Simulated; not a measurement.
# Quasiparticle gap of LaTaN2O (C2/m), part 2 of 3

How far does one-shot GW move the LDA gap of LaTaN2O (C2/m)?

LDA, then G0W0 on it, plane waves, PAW. Known limits of the many-body steps: finite bands, screening cutoff and k mesh; no spin-orbit coupling in G0W0; large ε∞ on the G0W0 mesh.

So far. Step 2 (Bands along the symmetry lines): Over mesh and path the gap is 0.585 eV, from k = Γ to k = (-0.500, 0.500, 0.000). The least direct gap found is 0.771 eV, at k = (-0.500, -0.500, 0.500). The pressure in this cell is -11 GPa; the cell is kept.

## 3. One-shot GW

G0W0 replaces the xc potential by a self-energy built once from the orbitals of the start. Levels are corrected in the window of bands that the input names, at points of the mesh.

This step: G0W0 on LDA, plane waves, PAW.

input.yaml reads:

```yaml
crystal:
  lattice:
    - [3.983451, -4.035399, 0.0]
    - [3.983451, 4.035399, 0.0]
    - [-3.95767, 0.0, 4.150066]
  atoms:
    - { symbol: La, position: [0.249566, 0.249566, 0.506906] }
    - { symbol: La, position: [0.750434, 0.750434, 0.493094] }
    - { symbol: Ta, position: [0.0, 0.5, 0.0] }
    - { symbol: Ta, position: [0.5, 0.0, 0.0] }
    - { symbol: "N", position: [0.2312, 0.7688, 0.5] }
    - { symbol: "N", position: [0.325549, 0.325549, 0.031479] }
    - { symbol: "N", position: [0.7688, 0.2312, 0.5] }
    - { symbol: "N", position: [0.674451, 0.674451, 0.968521] }
    - { symbol: O, position: [0.810894, 0.189106, 0.0] }
    - { symbol: O, position: [0.189106, 0.810894, 0.0] }
kpoints:
  mp_grid: { grid: [4, 4, 4] }
hamiltonian:
  xc: lda
scf:
  occupations: { method: fixed }
gw:
  n_empty_bands: 731
  ecut_chi: 180.0
  qp_bands: [v3, c3]
  qp_kpoints: band_edges
  screening: { model: contour_deformation }
```

Command:

```sh
dft run input.yaml --threads 3 --pin off --max-ram 92160MiB --backend cuda --events-out ev --progress --plain --runs-dir out --devices 1 --max-vram 13GiB
```

Numbers of over 12 decimals in the logs are rounded to 6 here.

Log:

```text
GPUs: using 1 of 1 available (devices: 1).
[...]
GPU FFT provider: cuFFT
GPU libraries: cuBLAS 13.8.2, cuFFT 12.4.0, cuSOLVER 12.3.4
Crystal: 10 atoms, lattice volume = 133.423 Å³
Basis set: ecut = 420 eV, 2631 PW (Γ)
Bands: 50, of which v1, the nominal top of the filled ones, is band 40 counted from 1 (39 counted from 0)
Symmetry: 4 space group operations
[...]
k-points: 24 of 64
[...]
GPU buffer pool allocated for 64000 grid points (all kernels)
[...]
SCF iter   1: F=—  HF=-34139.031156 eV  |F-HF|=—  |Δ(HF+E_count)|=         —  Δρ=1.35e-2  dr2=2.35e-1  ethr=1.77e-3  ⟨swp⟩=3.8  Hψ=4070  notcnv=0  defer=177
[...]
SCF iter   8: F=-34138.980215 eV  HF=-34138.980215 eV  |F-HF|=1.86e-9  |Δ(HF+E_count)|=  9.82e-10  Δρ=2.05e-6  dr2=7.40e-9  ethr=1.25e-10  ⟨swp⟩=14.7  Hψ=4932  notcnv=0
SCF 1 converged in 8 iterations: F = -34138.980215 eV  dr2 = 7.40e-9
[...]
NSCF: frozen V_eff on 24 k-points, pencils in batches of 32, up to order 200
the band table was solved once the SCF had ended and its energy, with any forces and stress, was formed, with the checks that follow a solve (4855 applications of the Hamiltonian). They found nothing against the state; the energy, forces and stress were not computed again (output.eigenvalues in the input reference)
[...]
NSCF: frozen V_eff on 24 k-points
G₀W₀ screening: q 1/24
[... further progress lines ...]
[...]
SCF converged after 8 iterations
Free energy (F): -34138.980215 eV
[...]
Internal energy: -34138.980215 eV  (E = F + TS)
E sigma→0 (E₀):  -34138.980215 eV
Fermi energy:    13.285472 eV
[...]
--- Band table (eV; the first three rows and the last of 24) ---
  k-point 0: bands = [... 36 lower, 12.4351, 12.7293, 12.8786, 13.2855, 14.0539, 14.1727, 14.1770, 15.3033, ... 6 higher]
  k-point 1: bands = [... 36 lower, 11.9452, 12.1826, 12.4987, 12.8604, 14.2273, 15.2404, 15.2473, 15.7337, ... 6 higher]
  k-point 2: bands = [... 36 lower, 12.0408, 12.1144, 12.3807, 12.6866, 14.2945, 15.6906, 16.0305, 16.1491, ... 6 higher]
  k-point 23: bands = [... 36 lower, 11.1135, 13.0621, 13.1103, 13.2406, 14.0035, 15.7359, 15.8306, 16.2317, ... 6 higher]
--- G₀W₀: contour deformation, 8 samples at zero and on the imaginary axis and 1 off it, 64 q-points, 731 empty bands' worth ---
  eigenvalues of the whole cell's RPA ε∞ on this k-mesh (on a slab, of 1 + 4πα/V) = 8.7086, 16.6559, 21.3916; static W/v taken at q = 0 is 0.068064
  gw.qp_kpoints: band_edges: 22 of 24 stored k-points solved, in 2 passes; an edge of the gap read off the rows below is read off those points alone
    valence top: of the k-points left out ik 4 came nearest to being solved in a further pass, in band 40 (counted from 1, as in the quasiparticle table): it holds the edge there only if its correction is more favourable than any solved in that band by at least 0.630 eV; those differ by 0.218 eV
    conduction bottom: of the k-points left out ik 4 came nearest to being solved in a further pass, in band 43 (counted from 1, as in the quasiparticle table): it holds the edge there only if its correction is more favourable than any solved in that band by at least 1.790 eV; those differ by 1.669 eV
  `?` marks the rows in doubt; gw_qp.tsv's column doubts and the gw_qp event give each row's grounds
    ik  band        ε_KS         Σx   Σc(E_QP)       V_xc       Z   E_QP_lin       E_QP  E_QP is
     0    38     12.7293   -20.7163     2.3375   -18.3319  0.7209    12.6823    12.6824  root
     0    39     12.8786   -20.7868     2.3419   -18.3727  0.7259    12.8062    12.8064  root
     0    40     13.2855   -21.8950     2.5384   -19.2668  0.7270    13.1954    13.1956  root
     0    41     14.0539   -13.1023    -4.1843   -17.8341  0.7644    14.6153    14.6014  root
     0    42     14.1727   -13.3394    -4.1800   -18.1598  0.7520    14.8374    14.8131  root
     0    43     14.1770   -12.8471    -4.6198   -18.0651  0.7631    14.7944    14.7752  root
     1    38     12.1826   -20.5738     2.6334   -17.8589  0.7139    12.1008    12.1011  root
     1    39     12.4987   -22.1839     2.8085   -19.2540  0.7268    12.3768    12.3773  root
     1    40     12.8604   -20.1436     2.2036   -17.9261  0.7167    12.8466    12.8466  root
     1    41     14.2273   -12.8599    -4.9099   -18.4485  0.7626    14.9390    14.9060  root
     1    42     15.2404   -13.2614    -5.0428   -19.2077  0.7428    16.1693    16.1439  root
     1    43     15.2473   -13.5008    -5.4295   -19.9690  0.7370    16.3150    16.2860  root
     2    38     12.1144   -22.6031     3.2577   -19.1174  0.7239    11.8844    11.8865  root
     2    39     12.3807   -23.1151     3.2237   -19.7026  0.7265    12.1906    12.1919  root
     2    40     12.6866   -20.1795     2.4022   -17.6634  0.7176    12.5723    12.5727  root
     2    41     14.2945   -13.2533    -5.0913   -19.1621  0.7591    15.1344    15.1120  root
     2    42     15.6906   -15.6747    -6.0807   -23.2061  0.7177    17.1722    17.1414  root
     2    43     16.0305   -17.1167    -7.8176   -27.2013  0.6941    18.4019    18.2974  root ?
     3    38     12.2495   -20.6467     2.4102   -18.1795  0.7174    12.1925    12.1926  root
     3    39     12.7484   -20.8360     2.3824   -18.4295  0.7177    12.7243    12.7243  root
     3    40     12.9148   -20.7839     2.3308   -18.4370  0.7184    12.8987    12.8987  root
     3    41     14.5400   -12.3171    -4.7974   -17.7709  0.7568    15.2251    15.1964  root
     3    42     14.7862   -12.8250    -4.5628   -18.0309  0.7554    15.4554    15.4293  root
     3    43     14.9716   -13.3525    -4.9474   -19.0133  0.7478    15.7311    15.6850  root
     6    38     12.2771   -21.1572     2.5356   -18.5466  0.7184    12.2019    12.2021  root
     6    39     12.5498   -19.9805     2.2483   -17.7327  0.7136    12.5503    12.5503  root
     6    40     12.8198   -20.6442     2.3386   -18.2558  0.7199    12.7699    12.7700  root
     6    41     14.7155   -13.4330    -4.7907   -18.9515  0.7476    15.4972    15.4434  root
     6    42     14.7844   -12.5762    -4.6407   -17.8636  0.7554    15.4578    15.4311  root
     6    43     15.0091   -13.4145    -4.8731   -18.9835  0.7483    15.7441    15.7050  root
     7    38     11.9858   -20.6453     2.5961   -17.9882  0.7132    11.9247    11.9249  root
     7    39     12.5527   -20.3041     2.3860   -17.9036  0.7113    12.5382    12.5382  root
     7    40     12.8212   -20.5712     2.4496   -18.0599  0.7160    12.7594    12.7596  root
     7    41     15.4695   -12.3485    -5.8268   -19.2472  0.7402    16.5712    16.5414  root
     7    42     15.6365   -12.5721    -6.0318   -19.7950  0.7373    16.8555    16.8275  root
     7    43     15.7207   -13.8110    -6.1090   -21.2038  0.7289    17.0329    17.0045  root
     8    38     12.3587   -20.5393     2.5143   -17.9393  0.7139    12.2728    12.2731  root
     8    39     12.4191   -21.5439     2.6253   -18.7829  0.7262    12.2828    12.2834  root
     8    40     12.6361   -20.5750     2.4691   -18.0748  0.7142    12.6049    12.6050  root
     8    41     14.8956   -13.8686    -4.9933   -19.7412  0.7453    15.7999    15.7749  root
     8    42     15.5450   -14.3493    -5.3721   -20.7841  0.7312    16.6332    16.6077  root
[...]
13    42     15.0495   -13.8255    -4.9573   -19.5231  0.7409    15.8553    15.7898  root ?
[...]
22    38     11.9253   -20.5946     2.7889   -17.7157  0.7001    11.8350    11.8353  root
    22    39     12.3896   -21.8871     2.6889   -19.0627  0.7292    12.2534    12.2540  root
    22    40     12.8250   -19.9780     2.3672   -17.5364  0.7155    12.7504    12.7506  root
    22    41     15.4770   -14.4337    -5.9593   -21.6862  0.7252    16.7959    16.7702  root
    22    42     15.6500   -14.9641    -5.6160   -21.7641  0.7246    16.8608    16.8340  root
    22    43     15.8748   -15.1579    -5.8487   -22.2231  0.7214    17.1201    17.0914  root
    23    38     13.0621   -21.7482     2.5913   -19.0269  0.7287    12.9316    12.9321  root
    23    39     13.1103   -22.0683     2.7034   -19.2235  0.7280    12.9683    12.9690  root
    23    40     13.2406   -19.9923     2.2014   -17.7550  0.7184    13.2046    13.2046  root
    23    41     14.0035   -13.4265    -4.6696   -18.9062  0.7635    14.8349    14.8136  root
    23    42     15.7359   -13.8012    -5.5790   -20.3651  0.7281    16.7508    16.7208  root
    23    43     15.8306   -14.5410    -5.4494   -20.8730  0.7292    16.7425    16.7133  root
```

The job ended after 2.3 min (1 × NVIDIA H100 80GB HBM3 (shared by 6 runs) with 3 threads of AMD EPYC 7R13 (Zen 3), shared host; peak memory 4.2 GiB; 4.2 min of CPU time).

Numbers from this step:

- bands summed: 771
- RPA ε∞ on this mesh (eigenvalues): 8.709, 16.66, 21.39
- plane waves in the screening matrix: 733
- q-points in the mesh: 64
- G0W0 gap over the corrected points: 1.397 eV
- k of the valence top: -0.5, -0.5, -0.5
- k of the conduction bottom: 0, 0, 0
- starting gap on the mesh: 0.5775 eV
- Z at the valence top: 0.7184
- Z at the conduction bottom: 0.7644
- least direct G0W0 gap over the corrected points: 1.406 eV

Over 22 of 24 irreducible mesh points the G0W0 gap is 1.397 eV, from k = (-0.500, -0.500, -0.500) to k = Γ. The LDA gap of this run on the mesh is 0.578 eV. Other states bound it: the two that bound the G0W0 gap lie 0.813 eV apart in LDA, so state for state the correction is 1.397 − 0.813 = +0.584 eV, while gap against gap it is 1.397 − 0.578 = +0.819 eV. The start of this run differs from the step before in mesh (6×6×6 and 4×4×4). The program marks 2 of the 132 corrected levels as in doubt (energies apart, Σc rises), neither edge state among them.

Labels follow the order of the start: v1 is the top filled band, c1 the lowest empty one; levels that stay degenerate share a row, the window can cut a multiplet, doubted levels are not marked in this list, bands outside the window were not corrected, and the list may be a part of the corrected levels. The levels before and after the correction (eV, zero at the valence-band top of each column):

|  | conduction bottom | valence top |
| --- | --- | --- |
| Kohn-Sham | 0.58 | 0.00 |
| G0W0 | 1.40 | 0.00 |

|  | level | occupation | energy (eV) |
| --- | --- | --- | --- |
| Kohn-Sham | Γ v3 | 2 | -0.556 |
| Kohn-Sham | Γ v2 | 2 | -0.407 |
| Kohn-Sham | Γ v1 | 2 | 0.000 |
| Kohn-Sham | Γ c1 | 0 | 0.768 |
| Kohn-Sham | Γ c2 | 0 | 0.887 |
| Kohn-Sham | Γ c3 | 0 | 0.891 |
| Kohn-Sham | (-0.5 -0.5 -0.5) v3 | 2 | -0.223 |
| Kohn-Sham | (-0.5 -0.5 -0.5) v2 | 2 | -0.175 |
| Kohn-Sham | (-0.5 -0.5 -0.5) v1 | 2 | -0.045 |
| Kohn-Sham | (-0.5 -0.5 -0.5) c1 | 0 | 0.718 |
| Kohn-Sham | (-0.5 -0.5 -0.5) c2 | 0 | 2.450 |
| Kohn-Sham | (-0.5 -0.5 -0.5) c3 | 0 | 2.545 |
| G0W0 | Γ v3 | 2 | -0.522 |
| G0W0 | Γ v2 | 2 | -0.398 |
| G0W0 | Γ v1 | 2 | -0.009 |
| G0W0 | Γ c1 | 0 | 1.397 |
| G0W0 | Γ c2 | 0 | 1.608 |
| G0W0 | Γ c3 | 0 | 1.571 |
| G0W0 | (-0.5 -0.5 -0.5) v3 | 2 | -0.272 |
| G0W0 | (-0.5 -0.5 -0.5) v2 | 2 | -0.236 |
| G0W0 | (-0.5 -0.5 -0.5) v1 | 2 | 0.000 |
| G0W0 | (-0.5 -0.5 -0.5) c1 | 0 | 1.609 |
| G0W0 | (-0.5 -0.5 -0.5) c2 | 0 | 3.516 |
| G0W0 | (-0.5 -0.5 -0.5) c3 | 0 | 3.509 |

The parts of the quasiparticle energy for the two states that bound the G0W0 gap, in eV on the run's own scale (QP = start + Σx + Σc − Vxc, with Σc at the quasiparticle energy):

| edge | k | band | start | Σx | Σc | Vxc | Z | QP |
| --- | --- | --- | --- | --- | --- | --- | --- | --- |
| valence top | (-0.500, -0.500, -0.500) | 40 | 13.241 | −19.992 | 2.201 | −17.755 | 0.718 | 13.205 |
| conduction bottom | Γ | 41 | 14.054 | −13.102 | −4.184 | −17.834 | 0.764 | 14.601 |

## 4. Spin-orbit coupling in LDA

This run has two-component orbitals with spin-orbit coupling.

This step: DFT, LDA with spin-orbit coupling, plane waves, PAW.

input.yaml, the sections that differ from step 3:

```yaml
kpoints:
  mp_grid: { grid: [6, 6, 6] }
  band_path:
    path:
      - [0.0, 0.0, 0.0]
      - [0.0, 0.0, 0.5]
      - [-0.27019712, 0.27019712, 0.5]
      - [-0.72980288, -0.27019712, 0.5]
      - [-0.5, -0.5, 0.5]
      - [-0.5, 0.5, 0.0]
      - [-0.5, 0.0, 0.5]
      - [-0.5, 0.0, 0.0]
    npoints: 1
scf:
  occupations: { method: fermi_dirac, width: 0.02 }
  n_extra_bands: 14
magnetization:
  noncollinear: true
  spin_orbit: true
output:
  eigenvalues: true
  forces: true
  stress: true
  write_density: true
  write_potential: true
  elf: true
  volumetric_format: npy
# crystal, hamiltonian: as in step 3
# gw: removed
```

Log:

```text
[...]
GPUs: using 1 of 1 available (devices: 1).
[...]
non-collinear run that drives no moment, with spin-orbit: no starting moment large enough to seed its density (crystal.atoms[].spin), no starting occupations that ask for one, no magnetisation constraint and no magnetic field, so the semilocal B_xc is pinned to zero
[...]
GPU FFT provider: cuFFT
GPU libraries: cuBLAS 13.8.2, cuFFT 12.4.0, cuSOLVER 12.3.4
Crystal: 10 atoms, lattice volume = 133.423 Å³
Basis set: ecut = 420 eV, 2631 PW (Γ)
Bands: 94, of which v1, the nominal top of the filled ones, is band 80 counted from 1 (79 counted from 0)
Symmetry: 4 space group operations + 4 with time reversal
[...]
k-points: 68 of 216
Projection manifold: j_resolved (fully-relativistic pseudo-atomic orbitals)
[...]
GPU buffer pool allocated for 64000 grid points (all kernels)
[...]
SCF iter   1: F=—  HF=-34197.495528 eV  |F-HF|=—  |Δ(HF+E_count)|=         —  Δρ=1.07e-1  dr2=2.19e1  dr2_m=0.00e0 (ungated)  ethr=3.10e-3  |M|=0.00e0 ∫|m|=0.00e0 μB  |m|>n=0.0e0 m-floor=0.0e0 τ_xc=0.0e0  β_m=0.30  ⟨swp⟩=4.4  Hψ=16947  notcnv=0  defer=2
[...]
spin=Noncollinear: Resta preconditioning applied to the charge; magnetization (m_x, m_y, m_z) channels mix plain (no charge-response kernel on spin).
[...]
site 7: m = (+0.0000, +0.0000, +0.0000) μB, |m| = 0.0000 μB  (R = 0.86 Å)
  site 8: m = (+0.0000, +0.0000, +0.0000) μB, |m| = 0.0000 μB  (R = 0.85 Å)
  site 9: m = (+0.0000, +0.0000, +0.0000) μB, |m| = 0.0000 μB  (R = 0.85 Å)
Free energy (F): -34192.544013 eV
[...]
Internal energy: -34192.544013 eV  (E = F + TS)
E sigma→0 (E₀):  -34192.544013 eV
Fermi energy:    13.581723 eV
[...]
--- Forces (eV/Å), atoms counted from 1 ---
  atom   1  La    -0.02051102     0.00000000    -0.03978871
  atom   2  La     0.02051102     0.00000000     0.03978871
  atom   3  Ta     0.00000000     0.00000000     0.00000000
  atom   4  Ta     0.00000000    -0.00000000     0.00000000
  atom   5  N      0.00000000    -0.07444481     0.00000000
  atom   6  N     -0.05136748     0.00000000    -0.10243444
  atom   7  N     -0.00000000     0.07444481    -0.00000000
  atom   8  N      0.05136748     0.00000000     0.10243444
  atom   9  O     -0.00000000     0.07071830     0.00000000
  atom  10  O      0.00000000    -0.07071830    -0.00000000
  max |Σ_I F_I| component: 0.00e0 eV/Å
--- Stress (GPa, compression-positive) ---
      -11.618520       0.000000      -0.075396
        0.000000     -11.246651      -0.000000
       -0.075396      -0.000000     -11.606230
  P = ⅓ Tr σ = -11.4905 GPa (-114.905 kbar)
--- Band table (eV; the first three rows and the last of 68) ---
  k-point 0: bands = [... 76 lower, 12.8643, 12.8643, 13.2918, 13.2918, 14.0036, 14.0036, 14.0839, 14.0839, ... 10 higher]
  k-point 1: bands = [... 76 lower, 12.6399, 12.6399, 12.8880, 12.8880, 14.1688, 14.1688, 14.6494, 14.6494, ... 10 higher]
  k-point 2: bands = [... 76 lower, 12.4037, 12.4037, 12.7746, 12.7746, 14.2495, 14.2495, 15.5462, 15.5462, ... 10 higher]
  k-point 67: bands = [... 76 lower, 13.2172, 13.2172, 13.2342, 13.2342, 14.0035, 14.0035, 15.6977, 15.6977, ... 10 higher]
[key lines of the parts left out:]
SCF converged after 11 iterations
Magnetization: |M| = 0.0000 μB,  M = (+0.0000, +0.0000, +0.0000) μB
```

Wall time 20 s (1 × NVIDIA H100 80GB HBM3 (shared by 6 runs) with 3 threads); peak memory 1.6 GiB.

This step gave:

```yaml
pressure: -11.49 GPa
gap: 0.5741 eV
valence_top_at: Γ
conduction_bottom_at: Y
least_direct_gap: 0.7119 eV
```

Over mesh and listed points the gap is 0.574 eV, from k = Γ to k = (-0.500, 0.500, 0.000). The least direct gap found is 0.712 eV, at k = Γ. The pressure in this cell is -11 GPa; the cell is kept. LDA+SOC against LDA: 0.574 − 0.585 = −0.011 eV, with the same mesh, set of files (read in its fully relativistic form for the spin-orbit run) and cutoff, and both edges at the same k points. The spin-orbit run sees mesh and listed points alone, so its gap is an upper bound: the coupling can move an edge off these points, and the change over the zone, its sign included where it is small, is not known.

(Continued in part 3 of 3.)

[Paths, hosts, dates, memory and timing lines, banners, echoed tables and standing remarks are left out of the program output.]

[Logs are printed without paths, hosts, clocks, repeated set-up lines and the standing remarks that a program may print on its own settings, such as how far it seeks lower states.]

[Runs of the session that timed out or met a known fault of the program may be left out.]

[Cells called generated may have been cut or substituted from an entry of the Crystallography Open Database or the Materials Project.]

[Hosts, paths, dates, database ids (printed as entryN), source tags and the programs' standing remarks are cut or masked in the printed files.]

[Where an RPA ε∞ is given, it is that of the G0W0 mesh and is not shown converged in it. Names of k-points follow the symmetry that the program found, which can be lower than the space group named. Band edges on a path are those of the sampled points; other points can move an edge, and change direct to indirect where valleys lie close.]

[Hybrid gaps are those of their k-mesh and are not shown converged in it.]
